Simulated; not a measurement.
Two G0W0 runs on SbSI (Pna2_1).

```
Sb S I
1.0
     9.15055    0.00000    0.00000
     0.00000   10.70290    0.00000
     0.00000    0.00000    4.14322
Sb S I
4 4 4
Direct
  0.60438 0.37782 0.28102
  0.39562 0.62218 0.78102
  0.89562 0.87782 0.78102
  0.10438 0.12218 0.28102
  0.35002 0.45980 0.26733
  0.64998 0.54020 0.76733
  0.14998 0.95980 0.76733
  0.85002 0.04020 0.26733
  0.00985 0.68223 0.26096
  0.99015 0.31777 0.76096
  0.49015 0.18223 0.76096
  0.50985 0.81777 0.26096
```

The cell and positions are those that the Materials Project relaxed with its own functionals (PBE, PBE+U or r2SCAN), kept fixed. Spin-orbit coupling is left out unless a run names it. PAW set soft_2, made with PBE.

The first (start LDA, 2×2×4 mesh, 428 empty bands, screening to 60 eV; 1 × NVIDIA GB200 (shared by 2 runs) with 24 threads of Arm Neoverse V2, shared host) gave, on its mesh: starting gap 1.63 eV, G0W0 gap 2.40 eV, RPA ε∞ (mean) 8.55, 12 s.

**Question.** The second changes files from default PAW to hard PAW. What does it give?

It gave: starting gap 1.63 eV, G0W0 gap 2.40 eV, RPA ε∞ (mean) 8.55, 20 s. The G0W0 gap moves by −0.0002 eV, −0.0004 eV from the start and +0.0003 eV from the correction.

Limits: not at the basis limit; no spin-orbit coupling; coarse k mesh.

[Paths, hosts, dates, memory and timing lines, banners, echoed tables and standing remarks are left out of the program output.]

[Logs are printed without paths, hosts, clocks, repeated set-up lines and the standing remarks that a program may print on its own settings, such as how far it seeks lower states.]

[Runs of the session that timed out or met a known fault of the program may be left out.]

[Cells called generated may have been cut or substituted from an entry of the Crystallography Open Database or the Materials Project.]

[Hosts, paths, dates, database ids (printed as entryN), source tags and the programs' standing remarks are cut or masked in the printed files.]
